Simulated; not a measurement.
# Starting-point dependence of the GW gap of BiOBr (P4/nmm), part 2 of 2

One-shot GW is not self-consistent; how far does the start matter for BiOBr (P4/nmm)?

G0W0 on several functionals, plane waves, PAW. Known limits of the many-body steps: not at the basis limit; no spin-orbit coupling; coarse k mesh.

So far. Step 2 (G0W0 on LDA): The gap on the mesh goes from 2.16 eV to 3.29 eV, a correction of +1.13 eV. Between the two edge states, bare exchange in place of the xc potential would open the gap by 7.02 eV, and correlation takes back 5.89 eV.

The database entry behind the starting cell differs from later determinations by our own check (0.1 to 0.3 % short, probably kX units), so it need not match the best structure at ambient conditions.

In doubt: masses and optical values from hybrid runs of this build are listed as unsure (step 4), which bears on the screening that GW takes from such a start.

## (3) G0W0 on r2SCAN

The same correction from a different start measures what one shot leaves open.

This step: G0W0 on r2SCAN, plane waves, PAW.

Contents of input.yaml:

```yaml
crystal:
  lattice:
    - [3.916, 0.0, 0.0]
    - [0.0, 3.916, 0.0]
    - [0.0, 0.0, 8.077]
  atoms:
    - { symbol: Bi, position: [0.0, 0.5, 0.154] }
    - { symbol: Bi, position: [0.5, 0.0, 0.846] }
    - { symbol: Br, position: [0.0, 0.5, 0.653] }
    - { symbol: Br, position: [0.5, 0.0, 0.347] }
    - { symbol: O, position: [0.0, 0.0, 0.0] }
    - { symbol: O, position: [0.5, 0.5, 0.0] }
kpoints:
  mp_grid: { grid: [4, 4, 2] }
hamiltonian:
  xc: r2scan
scf:
  occupations: { method: fixed }
gw:
  n_empty_bands: 1111
  ecut_chi: 250.0
  qp_bands: [v2, c2]
  qp_kpoints: band_edges
  screening: { model: contour_deformation }
```

Started as:

```console
$ dft run input.yaml --threads 3 --pin off --max-ram 64512MiB --backend cuda --events-out ev --progress --plain --runs-dir out --devices 1 --max-vram 24GiB  # rebuilt from the run's record
```

Numbers of over 12 decimals in the logs are rounded to 6 here.

Output:

```text
GPUs: using 1 of 1 available (devices: 1).
[...]
GPU FFT provider: cuFFT
GPU libraries: cuBLAS 13.8.2, cuFFT 12.4.0, cuSOLVER 12.3.4
Crystal: 6 atoms, lattice volume = 123.861 Å³
Basis set: ecut = 500 eV, 3133 PW (Γ), exchange–correlation on 120×120×240 points (64 copies of the dense FFT grid, shifted against one another)
Bands: 34, of which v1, the nominal top of the filled ones, is band 28 counted from 1 (27 counted from 0)
Symmetry: 16 space group operations
[...]
k-points: 12 of 32
[...]
GPU buffer pool allocated for 54000 grid points (all kernels)
[...]
SCF iter   1: F=—  HF=-31547.136034 eV  |F-HF|=—  |Δ(HF+E_count)|=         —  Δρ=6.49e-3  dr2=6.46e-2  dr2_τ=1.23e-1  ethr=1.77e-3  ⟨swp⟩=5.1  Hψ=1514  notcnv=0  defer=46
[...]
SCF iter   7: F=-31547.204791 eV  HF=-31547.204791 eV  |F-HF|=7.20e-9  |Δ(HF+E_count)|=   2.18e-7  Δρ=3.07e-6  dr2=1.11e-8  dr2_τ=5.05e-10  ethr=1.79e-10  ⟨swp⟩=9.5  Hψ=1625  notcnv=0
SCF 1 converged in 7 iterations: F = -31547.204791 eV  dr2 = 1.11e-8
[...]
NSCF: frozen V_eff on 12 k-points
[...]
G₀W₀ screening: q 1/12
[... further progress lines ...]
SCF converged after 7 iterations
Free energy (F): -31547.204791 eV
[...]
Internal energy: -31547.204791 eV  (E = F + TS)
E sigma→0 (E₀):  -31547.204791 eV
Fermi energy:    7.218562 eV
[...]
--- Band table (eV; the first three rows and the last of 12) ---
  k-point 0: bands = [... 24 lower, 6.2044, 6.4901, 6.4901, 6.6576, 10.1277, 11.0135, 12.7454, 12.7454, ... 2 higher]
  k-point 1: bands = [... 24 lower, 6.3147, 6.7856, 6.7856, 7.1404, 9.8964, 10.3339, 12.5780, 12.5780, ... 2 higher]
  k-point 2: bands = [... 24 lower, 6.6367, 6.7895, 6.9259, 7.1579, 11.7194, 11.9612, 12.0202, 12.5012, ... 2 higher]
  k-point 11: bands = [... 24 lower, 6.1337, 6.1337, 6.1680, 6.1680, 11.7855, 11.7855, 13.1559, 13.1559, ... 2 higher]
[...]
0    27      6.4901   -19.6734     2.3856   -16.4814  0.7650     5.6726     5.6837  root
     0    28      6.6576   -19.0089     1.9106   -16.2013  0.7743     5.7475     5.7607  root
     0    29     10.1277   -10.1671    -3.8091   -14.0961  0.8164    10.2477    10.2476  root
     0    30     11.0135   -10.3795    -3.7952   -14.3000  0.8104    11.1389    11.1388  root
     1    27      6.7856   -20.0681     2.3553   -16.9013  0.7671     5.9634     5.9742  root
     1    28      7.1404   -19.9374     1.9589   -17.0968  0.7754     6.2469     6.2588  root
     1    29      9.8964    -9.4813    -3.6514   -13.2269  0.8188     9.9906     9.9905  root
     1    30     10.3339    -9.2756    -3.8961   -13.2322  0.8209    10.3944    10.3944  root
[...]
10    27      6.4677   -19.9884     2.5090   -16.6355  0.7625     5.6111     5.6238  root
    10    28      6.4677   -19.9884     2.5090   -16.6355  0.7625     5.6111     5.6238  root
    10    29     11.1175   -10.1719    -3.7525   -14.0683  0.8134    11.2617    11.2615  root
    10    30     11.1175   -10.1719    -3.7525   -14.0683  0.8134    11.2617    11.2615  root
```

Elapsed: 83 s, on 1 × NVIDIA H100 80GB HBM3 (shared by 3 runs) with 3 threads of AMD EPYC 7R13 (Zen 3), shared host; peak memory 4.2 GiB; 2.8 min of CPU time.

Numbers from this step:

- bands summed: 1139
- RPA ε∞ on this mesh (eigenvalues): 4.638, 6.166, 6.166
- plane waves in the screening matrix: 1109
- q-points in the mesh: 32
- G0W0 gap on the mesh: 3.492 eV
- k of the valence top: 0, -0.5, -0.5
- k of the conduction bottom: 0, 0, -0.5
- starting gap on the mesh: 2.678 eV
- Z at the valence top: 0.7714
- Z at the conduction bottom: 0.8188
- least direct G0W0 gap on the computed points: 3.732 eV

Against the run with 4×4×2 mesh, 1111 empty bands, screening to 250 eV on LDA, the gap moves by +0.21 eV, while the start moved by +0.52 eV.

## (4) G0W0 on HSE06

This step: G0W0 on HSE06, plane waves, PAW.

Changes to input.yaml since step 3:

```diff
@@ -15,3 +15,3 @@
 hamiltonian:
-  xc: r2scan
+  xc: hse06
 scf:
```

Output:

```text
GPUs: using 1 of 1 available (devices: 1).
[...]
davidson cushion auto → on  (no smearing: the cushion is to keep the highest requested band from converging to the state above it; pin scf.eigensolver.cushion to override)
[...]
GPU FFT provider: cuFFT
GPU libraries: cuBLAS 13.8.2, cuFFT 12.4.0, cuSOLVER 12.3.4
Crystal: 6 atoms, lattice volume = 123.861 Å³
Basis set: ecut = 420 eV, 2419 PW (Γ)
[...]
1    29     10.0128    -9.3088    -3.6271   -12.9744  0.8312    10.0513    10.0513  root
     1    30     10.4434    -9.0895    -3.8625   -12.9697  0.8337    10.4612    10.4612  root
[...]
10    27      5.9912   -19.9366     2.3083   -17.0327  0.7798     5.3907     5.3956  root
    10    28      5.9912   -19.9366     2.3083   -17.0327  0.7798     5.3907     5.3956  root
    10    29     11.2365    -9.9808    -3.7119   -13.7701  0.8261    11.3140    11.3139  root
    10    30     11.2365    -9.9808    -3.7119   -13.7701  0.8261    11.3140    11.3139  root
[key lines of the parts left out:]
Free energy (F): -31506.443570 eV
Fermi energy:    6.821188 eV
```

Run time: 2.8 min. Hardware: 1 × NVIDIA H100 80GB HBM3 (shared by 3 runs) with 3 threads; peak memory 4.2 GiB.

Numbers from this step:

| Item | Value |
| --- | --- |
| bands summed | 1139 |
| RPA ε∞ on this mesh (eigenvalues) | 4.287, 5.543, 5.543 |
| plane waves in the screening matrix | 1109 |
| G0W0 gap on the mesh | 3.753 eV |
| k of the valence top | 0, -0.5, -0.5 |
| k of the conduction bottom | 0, 0, -0.5 |
| starting gap on the mesh | 3.192 eV |
| least direct G0W0 gap on the computed points | 3.993 eV |

Against the run with 4×4×2 mesh, 1111 empty bands, screening to 250 eV on r2SCAN, the gap moves by +0.26 eV, while the start moved by +0.51 eV.

## (5) The starts together

All on the 4×4×2 mesh with 1111 empty bands and screening to 250 eV. Times are wall times on 1 × NVIDIA H100 80GB HBM3 (shared by 3 runs) with 3 threads of AMD EPYC 7R13 (Zen 3), shared host, good to a factor of about two.

```csv
start,starting gap (eV),shift (eV),G0W0 gap (eV),RPA ε∞ (harmonic mean),"Z (valence, conduction)",time
LDA,2.16,+1.13,3.29,6.73,"0.75, 0.80",57 s
r2SCAN,2.68,+0.81,3.49,5.56,"0.77, 0.82",83 s
HSE06,3.19,+0.56,3.75,5.05,"0.79, 0.83",2.8 min
```

How the two edges are built up, in eV (the quasiparticle level is the starting level plus Σx plus Σc less Vxc):

| run | edge | start | Σx | Σc | Vxc | Z | QP |
| --- | --- | --- | --- | --- | --- | --- | --- |
| LDA | valence top | 7.17 | -21.09 | 2.17 | -18.20 | 0.75 | 6.46 |
| LDA | conduction bottom | 9.33 | -9.79 | -3.72 | -13.92 | 0.80 | 9.75 |
| r2SCAN | valence top | 7.22 | -21.18 | 2.08 | -18.38 | 0.77 | 6.50 |
| r2SCAN | conduction bottom | 9.90 | -9.48 | -3.65 | -13.23 | 0.82 | 9.99 |
| HSE06 | valence top | 6.82 | -21.08 | 1.87 | -18.69 | 0.79 | 6.30 |
| HSE06 | conduction bottom | 10.01 | -9.31 | -3.63 | -12.97 | 0.83 | 10.05 |

For a hybrid start, Vxc holds its share of exact exchange.

## (6) What came out

```yaml
g0w0_lda: 3.29 eV (start 2.16 eV)
g0w0_r2scan: 3.49 eV (start 2.68 eV)
g0w0_hse06: 3.75 eV (start 3.19 eV)
known_limits: not at the basis limit; no spin-orbit coupling; coarse k mesh
```

**Reading.** The starting gaps span 1.03 eV and the G0W0 gaps 0.47 eV. Between LDA and HSE06, 0.47 eV of the 1.03 eV survives, 45 %. HSE06 screens less than LDA (ε∞ 5.05 against 6.73). Of the 0.47 eV by which its G0W0 gap is higher, the correlation part gives +0.40 eV, and exchange with the one-particle terms, which follow the orbitals, +0.07 eV. The smallest correction, +0.56 eV, is on HSE06, the start nearest to reproducing itself. Bands and cutoff are finite, so the gap is not at the basis limit. The miss can reach some tenths of an eV and take either sign; the mesh is an error of its own. The 4×4×2 mesh is coarse for this cell (its supercell is 16 Å along the shortest edge). The RPA ε∞ on it, from the LDA start, is 5.56 and 7.52; such meshes misread the long-range screening, most where the gap is narrow. Where an edge is built on 6p states of lead, bismuth or thallium, scalar-relativistic gaps usually stand too wide, by a few tenths to over one eV. The many-body steps are scalar-relativistic: spin-orbit coupling is not in them.

[Paths, hosts, dates, memory and timing lines, banners, echoed tables and standing remarks are left out of the program output.]

[Logs are printed without paths, hosts, clocks, repeated set-up lines and the standing remarks that a program may print on its own settings, such as how far it seeks lower states.]

[Runs of the session that timed out or met a known fault of the program may be left out.]

[Cells called generated may have been cut or substituted from an entry of the Crystallography Open Database or the Materials Project.]

[Hosts, paths, dates, database ids (printed as entryN), source tags and the programs' standing remarks are cut or masked in the printed files.]
